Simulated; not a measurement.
# V_Br-H2 (+1) in a 54-atom cell of KBr (Fm-3m), part 2 of 2

Wanted: the geometry of V_Br-H2 at charge +1 in KBr (Fm-3m), and the states that it brings. We take a cell of 54 host atoms with 1 Br taken out and 2 H put in.

Plane-wave PAW DFT, PBEsol; relaxation and single points of a defect supercell at fixed charge in a uniform background.

So far. Step 2 (Geometry, PBEsol): Among the atoms that came to bonding distance: H55–H54 0.76 Å (from 2.24).

## Step 3: Levels and charges at this geometry

Level of this step: plane-wave PAW DFT, PBEsol; single point of a charged defect supercell on the structure relaxed with PBEsol; PAW set soft_1.

Defect states can disperse in a cell of this size, so the energy is taken again at a 2×2×2 shifted mesh, on the relaxed structure. This run also reports how far each state near the gap is spread.

The sampling is now a 2×2×2 shifted mesh.

File qp1.point/input.yaml:

```yaml
crystal:
  checkpoint: "../qp1.relax.run"
  host: checkpoint
total_charge: 1
basis:
  ecutwfc: 420
  xc_grid: 2
hamiltonian:
  xc: pbesol
  pseudopotentials: { kind: paw, paw: { folder: soft_1 }, xc_functional: pbe }
kpoints:
  mp_grid: { grid: [2, 2, 2], shift: [0.5, 0.5, 0.5] }
scf:
  occupations: { method: fermi_dirac, width: 0.01 }
  max_iter: 60
output:
  forces: true
  eigenvalues: true
  charged_corrections:
    epsilon: 2.62
    static_epsilon: 5.31
    defect_position: [0.5, 0.5, 0.5]
  eigenstates: { localisation: true }
  populations: true
  band_densities: [{ bands: [v1, v1] }, { bands: [c1, c1] }]
  write_density: true
  write_potential: true
  volumetric_format: npy
checkpoint:
  read: "../qp1.relax.run"
  write: "../qp1.point.run"
  compress: false
  write_wavefunctions: false
  write_every: 100000
```

Run with:

```
$ dft run input.yaml --threads 4 --pin off --max-ram 15073MiB --backend cpu --events-out ev --progress --plain --runs-dir out
```

Numbers of over 12 decimals in the logs are rounded to 6 here.

Log:

```text
[...]
crystal.checkpoint: the structure is that of <dir>, a `relax` run, at its step 15: its result, under pbesol at a charge of 1 e; 55 atoms read, 0 with a starting moment; crystal.structure_sha256 for this input is
[...]
Crystal: 55 atoms, lattice volume = 1896.768 Å³
Basis set: ecut = 420 eV, 37117 PW (Γ), exchange–correlation on 192×192×192 points (8 copies of the dense FFT grid, shifted against one another)
Bands: 268, of which v1, the nominal top of the filled ones, is band 213 counted from 1 (212 counted from 0)
Symmetry: 1 space group operations
[...]
k-points: 4 of 8 (time reversal used)
[...]
SCF iter   4: F=-112207.799145 eV  HF=-112207.799145 eV  |F-HF|=1.21e-7  |Δ(HF+E_count)|=   4.74e-6  Δρ=1.40e-6  dr2=5.97e-8  ethr=2.35e-11  ⟨swp⟩=22.2  Hψ=9423  notcnv=0
SCF 1 converged in 4 iterations: F = -112207.799145 eV  dr2 = 5.97e-8
[...]
SCF converged after 4 iterations
Free energy (F): -112207.799145 eV
[...]
Internal energy: -112207.799145 eV  (E = F + TS)
E sigma→0 (E₀):  -112207.799145 eV
Fermi energy:    3.316218 eV
[...]
--- Forces (eV/Å), atoms counted from 1 ---
  atom   1  K     -0.00001547    -0.00014289    -0.00045249
  atom   2  Br     0.00010446    -0.00020814     0.00013364
  [... 7 atoms left out ...]
  atom  10  Br    -0.00007280    -0.00096655    -0.00110833
  [... 13 atoms left out ...]
  atom  24  Br    -0.00011656     0.00015111    -0.00001762
  [... 3 atoms left out ...]
  atom  28  K      0.00089205     0.00094586     0.00041725
  [... 3 atoms left out ...]
  atom  32  K      0.00077040     0.00135273     0.00150462
  [... 1 atom left out ...]
  atom  34  K     -0.00160471    -0.00061337    -0.00004663
  [... 9 atoms left out ...]
  atom  44  K      0.00141167     0.00113199     0.00158202
  [... 1 atom left out ...]
  atom  46  K     -0.00093893    -0.00223893    -0.00075756
  [... 3 atoms left out ...]
  atom  50  K     -0.00103619    -0.00164016    -0.00216833
  [... 3 atoms left out ...]
  atom  54  H      0.00016540     0.00069115     0.00564885
  atom  55  H      0.00086237     0.00146740    -0.00647647
  max |Σ_I F_I| component: 9.62e-6 eV/Å
--- Charged-cell corrections in eV (Makov–Payne, q = +1.000 e, ε = 2.620 of the electrons, 5.310 with the ions) ---
[...]
E_corr1          = +0.641193  (monopole, q²α_M/2εL)
  F Makov-Payne    = n/a  (the rows are of the electrons' constant alone; dft place-levels tells what screens the charge)
[...]
--- Band table (eV) ---
[...]
[... further k-points left out ...]
--- Löwdin populations: 55 sites ---
  site symbol       q [e]
     0      K      8.2815
     1     Br      7.6585
  [... 7 atoms left out ...]
     9     Br      7.6592
  [... 13 atoms left out ...]
    23     Br      7.6590
  [... 3 atoms left out ...]
    27      K      8.2658
  [... 3 atoms left out ...]
    31      K      8.2620
  [... 1 atom left out ...]
    33      K      8.2635
  [... 9 atoms left out ...]
    43      K      8.2632
  [... 1 atom left out ...]
    45      K      8.2659
  [... 3 atoms left out ...]
    49      K      8.2658
  [... 3 atoms left out ...]
    53      H      0.9749
    54      H      0.9748
  spilling = 0.003529 (of n_electrons = 426.000000)
--- Band densities, each state counted as filled ---
  window                                       electrons  max residual (eV)  cut levels
  bands: [v1, v1]                               2.000000             3.0e-9           1
  bands: [c1, c1]                               2.000000             1.9e-4           0
```

The job ended after 2.7 min (4 threads of Arm Neoverse V1, shared host; peak memory 8.1 GiB; 10 min of CPU time).

Under PBEsol at a 2×2×2 shifted mesh the largest force component on this structure is 0.01 eV/Å.

States next to the filling edge at the first k-point, on the run's own zero (eigenstates.tsv). The participation number counts the atoms that a state is spread over, of 55; bands count from 0.

```tsv
spin	band	energy (eV)	occupation	participation	largest share on	share
both	207	0.889	2.00	16.1	Br35	0.09
both	208	0.912	2.00	18.5	Br20	0.10
both	209	0.914	2.00	17.6	Br51	0.12
both	210	0.970	2.00	23.9	Br2	0.08
both	211	1.051	2.00	25.2	Br35	0.06
both	212	1.051	2.00	24.8	Br51	0.07
both	213	5.574	0.00	52.4	H54	0.03
both	214	5.986	0.00	6.2	H55	0.27
both	215	6.526	0.00	22.4	H55	0.11
both	216	6.691	0.00	17.1	H54	0.13
both	217	6.910	0.00	41.4	H54	0.07
```

Under PBEsol at the first k-point of a 2×2×2 shifted mesh, the highest filled state is spread over 25 of 55 atoms, and the lowest empty one, 4.52 eV above it, is spread over 52 of 55 atoms.

Valence electrons by atom (Löwdin), nearest atoms first, with the excess over far atoms of the same element, which can also hold differences between inequivalent host sites (the log counts sites from 0):

```tsv
atom	distance from the centre (Å)	electrons	excess
H54	0.57	0.975	-
H55	0.60	0.975	-
K32	3.48	8.262	-0.015
K34	3.49	8.264	-0.014
K44	3.49	8.263	-0.014
K28	3.51	8.266	-0.011
K46	3.54	8.266	-0.011
K50	3.58	8.266	-0.011
```

Smooth density of the highest filled band in the ac plane at fractional y = 0.500, through the centre, with atoms of Br and H within 0.45 Å of it.

Values in units of 1e-2 Å⁻³, 13 rows by 16 columns, each cell a mean:
```
0.0 0.1 0.0 0.0 0.0 0.0 0.1 0.1 0.0 0.0 0.0 0.1 0.3 0.1 0.0 0.0
0.0 0.2 0.3 0.1 0.0 0.0 0.3 0.7 0.1 0.0 0.0 0.2 1.2 0.4 0.1 0.0
0.0 0.1 0.1 0.3 0.1 0.0 0.0 0.1 0.4 0.5 0.0 0.0 0.2 0.3 1.1 0.2
0.0 0.0 0.0 0.1 0.1 0.0 0.0 0.0 0.1 0.2 0.0 0.0 0.0 0.1 0.4 0.1
0.0 0.1 0.0 0.0 0.0 0.0 0.0 0.0 0.0 0.0 0.0 0.0 0.0 0.0 0.0 0.0
0.0 0.3 0.5 0.1 0.0 0.0 0.0 0.0 0.0 0.0 0.0 0.1 0.6 0.2 0.0 0.0
0.0 0.1 0.1 0.3 0.1 0.0 0.0 0.0 0.0 0.0 0.0 0.0 0.2 0.1 0.3 0.0
0.0 0.0 0.1 0.5 0.2 0.0 0.0 0.0 0.0 0.0 0.0 0.0 0.0 0.3 0.4 0.1
0.0 0.0 0.0 0.0 0.0 0.0 0.0 0.0 0.0 0.0 0.0 0.0 0.0 0.0 0.0 0.0
0.1 0.5 0.4 0.0 0.0 0.0 0.2 0.4 0.0 0.0 0.0 0.1 0.2 0.1 0.0 0.0
0.0 0.6 0.5 0.3 0.1 0.0 0.2 0.5 0.1 0.2 0.0 0.0 0.3 0.1 0.2 0.0
0.0 0.0 0.2 1.2 0.4 0.0 0.0 0.0 0.4 0.5 0.1 0.0 0.1 0.2 0.3 0.0
0.0 0.0 0.0 0.1 0.1 0.0 0.0 0.0 0.0 0.1 0.0 0.0 0.0 0.0 0.0 0.0
```
Columns run along a (13.9 Å), rows up along c (13.9 Å). Atoms in or near the plane, at fractional coordinates: Br at (0.17, 0.17), Br at (0.17, 0.50), Br at (0.17, 0.83), Br at (0.50, 0.17), Br at (0.50, 0.83), Br at (0.83, 0.17), Br at (0.83, 0.50), Br at (0.84, 0.83), H at (0.54, 0.50).

Smooth density of the lowest empty band in the ac plane at fractional y = 0.500, through the centre, with atoms of Br and H within 0.45 Å of it.

Ten steps, logarithmic in the rise over the least value, from '0' (0.01 × 1e-2 Å⁻³) to '9' (8.29 × 1e-2 Å⁻³), each cell a mean:
```
222221111110000000000111100000001112222
222211000111000000000001100000000011122
211111110001100012210000000000111100111
111012122100110002211100000000111120001
111002334300111100111210000000011121000
111100233201222211000100000000000111000
111110000012333322100000000001100000000
111111112234444443100011110000111111111
110000112334555554210122211000011111111
110000001234556666411344332100000112221
211002321123456677644666543201221222222
221112133112345566647998765421331222222
222111223201234444315899876541244221222
222211111100123333212577776653112320012
111111100000112222212356666554320000011
111111111000111111112234555544321100011
110000111111100000111223344433211111111
000000000111000000000112233210010001111
100012100000100001211001122101343200011
100022111000010001201200011100332220011
111001211000011000111210001100022121011
211100011000001110000110000110000111112
222111000000000111100000000011111112222
222221111000000000111100000001111122222
```
Columns run along a (13.9 Å), rows up along c (13.9 Å). Atoms in or near the plane, at fractional coordinates: Br at (0.17, 0.17), Br at (0.17, 0.50), Br at (0.17, 0.83), Br at (0.50, 0.17), Br at (0.50, 0.83), Br at (0.83, 0.17), Br at (0.83, 0.50), Br at (0.84, 0.83), H at (0.54, 0.50).

Valence density in the ac plane at fractional y = 0.500, through the centre, with atoms of Br and H within 0.45 Å of it. It is the smooth field of the valence electrons, not physical close to the nuclei.

Values in units of 1e-1 e/Å³, 13 rows by 16 columns, each cell a mean:
```
0.3 1.1 1.2 0.4 0.1 0.2 0.9 1.4 0.5 0.2 0.2 0.7 1.7 1.1 0.2 0.1
0.5 4.8 8.5 5.4 0.7 0.3 3.0 8.9 6.5 1.4 0.2 1.3 8.3 7.3 3.4 0.3
0.2 2.2 7.0 8.9 3.3 0.3 1.1 6.9 7.7 5.6 0.5 0.4 4.6 6.9 8.5 1.2
0.2 0.2 1.3 3.4 1.8 0.3 0.1 0.8 3.0 2.3 0.5 0.1 0.4 1.8 2.6 0.8
0.3 0.6 0.5 0.3 0.2 0.1 0.1 0.1 0.2 0.2 0.2 0.4 0.6 0.3 0.2 0.2
0.5 4.1 7.5 3.4 0.4 0.1 0.2 2.0 2.6 0.3 0.2 1.6 6.9 5.8 1.2 0.2
0.3 3.4 7.1 8.3 2.7 0.2 0.1 1.5 8.8 2.7 0.2 1.0 7.5 5.9 6.9 0.7
0.1 0.4 2.9 6.0 2.5 0.3 0.1 0.1 0.4 0.5 0.1 0.1 1.2 5.1 4.8 0.9
0.2 0.3 0.3 0.4 0.4 0.2 0.3 0.3 0.1 0.0 0.1 0.2 0.3 0.3 0.4 0.3
0.6 2.9 4.0 1.1 0.2 0.3 2.0 5.1 2.5 0.3 0.2 1.3 4.7 3.4 0.6 0.1
0.5 5.5 7.3 7.3 1.3 0.2 2.5 8.8 6.7 3.5 0.3 1.3 8.6 5.9 5.5 0.5
0.2 1.1 6.0 8.4 2.8 0.3 0.4 3.7 7.9 4.9 0.6 0.3 2.4 7.2 6.5 1.1
0.1 0.2 0.4 1.0 0.7 0.2 0.1 0.2 0.7 0.8 0.3 0.2 0.2 0.5 0.8 0.4
```
Columns run along a (13.9 Å), rows up along c (13.9 Å). Atoms in or near the plane, at fractional coordinates: Br at (0.17, 0.17), Br at (0.17, 0.50), Br at (0.17, 0.83), Br at (0.50, 0.17), Br at (0.50, 0.83), Br at (0.83, 0.17), Br at (0.83, 0.50), Br at (0.84, 0.83), H at (0.54, 0.50).

From the caveats of place-levels on the PBEsol run of this state at a 2×2×2 shifted mesh, each cut to its opening words:

- charge +1: it parts from the run at its places by a charge that spreads by about 2.9 Å along one vector (2 Å or more is wide), by its potential at epsilon 2.62, taken for [...]
- charge +1: its alignment with the host at atomic sites is doubtful: the cell is too small to show whether the defect's potential has decayed: take a larger one

## Step 4: Summary of results

```json
{
 "charge": "+1",
 "total moment": "none, the run has no spin polarisation",
 "energy gained in the first finished relaxation of this state as set up": "6.80 eV, from the start as set up",
 "largest displacement from the places given at the start": "1.25 Å",
 "atoms nearest to the centre": "H 0.57, H 0.60, K 3.48, K 3.49, K 3.49, K 3.51, K 3.54 Å",
 "highest filled state at the first k-point": "spread over 25 of 55 atoms",
 "lowest empty state at the first k-point": "4.52 eV above it, spread over 52 of 55 atoms"
}
```

In words: At charge +1 the cell relaxes by 6.80 eV from its start (a figure that depends in part on that start) in its first finished relaxation; after the last one (PBEsol) atoms stand up to 1.25 Å from the places given at the start; at the first k-point the highest filled state is spread over 25 of 55 atoms and the lowest empty one lies 4.52 eV above it. place-levels (PBEsol) holds charge +1 at 0 μB (lowest) and 2 μB (4.21 eV over the lowest), and puts (+1/0) at 3.80 eV above the valence top, with a gap of 4.34 eV. The energy fell by 6.798 eV from the randomly displaced start; against the sites as typed, H55 ends farthest off, by 1.25 Å, once the mean shift is taken out. Against a neutral run at the same places, place-levels reads the difference in charge as wide (2.92 Å where it is widest against the cell, wide from 1.96 Å); the carrier so read can be that of either run. What this leaves open: PBEsol makes the gap too small and tends to spread out bound carriers.

[Logs are printed without paths, hosts, clocks, repeated set-up lines and the standing remarks that a program may print on its own settings, such as how far it seeks lower states.]

[Hosts, paths, dates, database ids (printed as entryN), source tags and the programs' standing remarks are cut or masked in the printed files.]

[A defect's name tells the site on which it was built; relaxed atoms can leave that site.]

[For some hosts the program warned that the k-mesh of the response run may be too coarse for force constants and the static dielectric constant; such warnings are not shown here.]
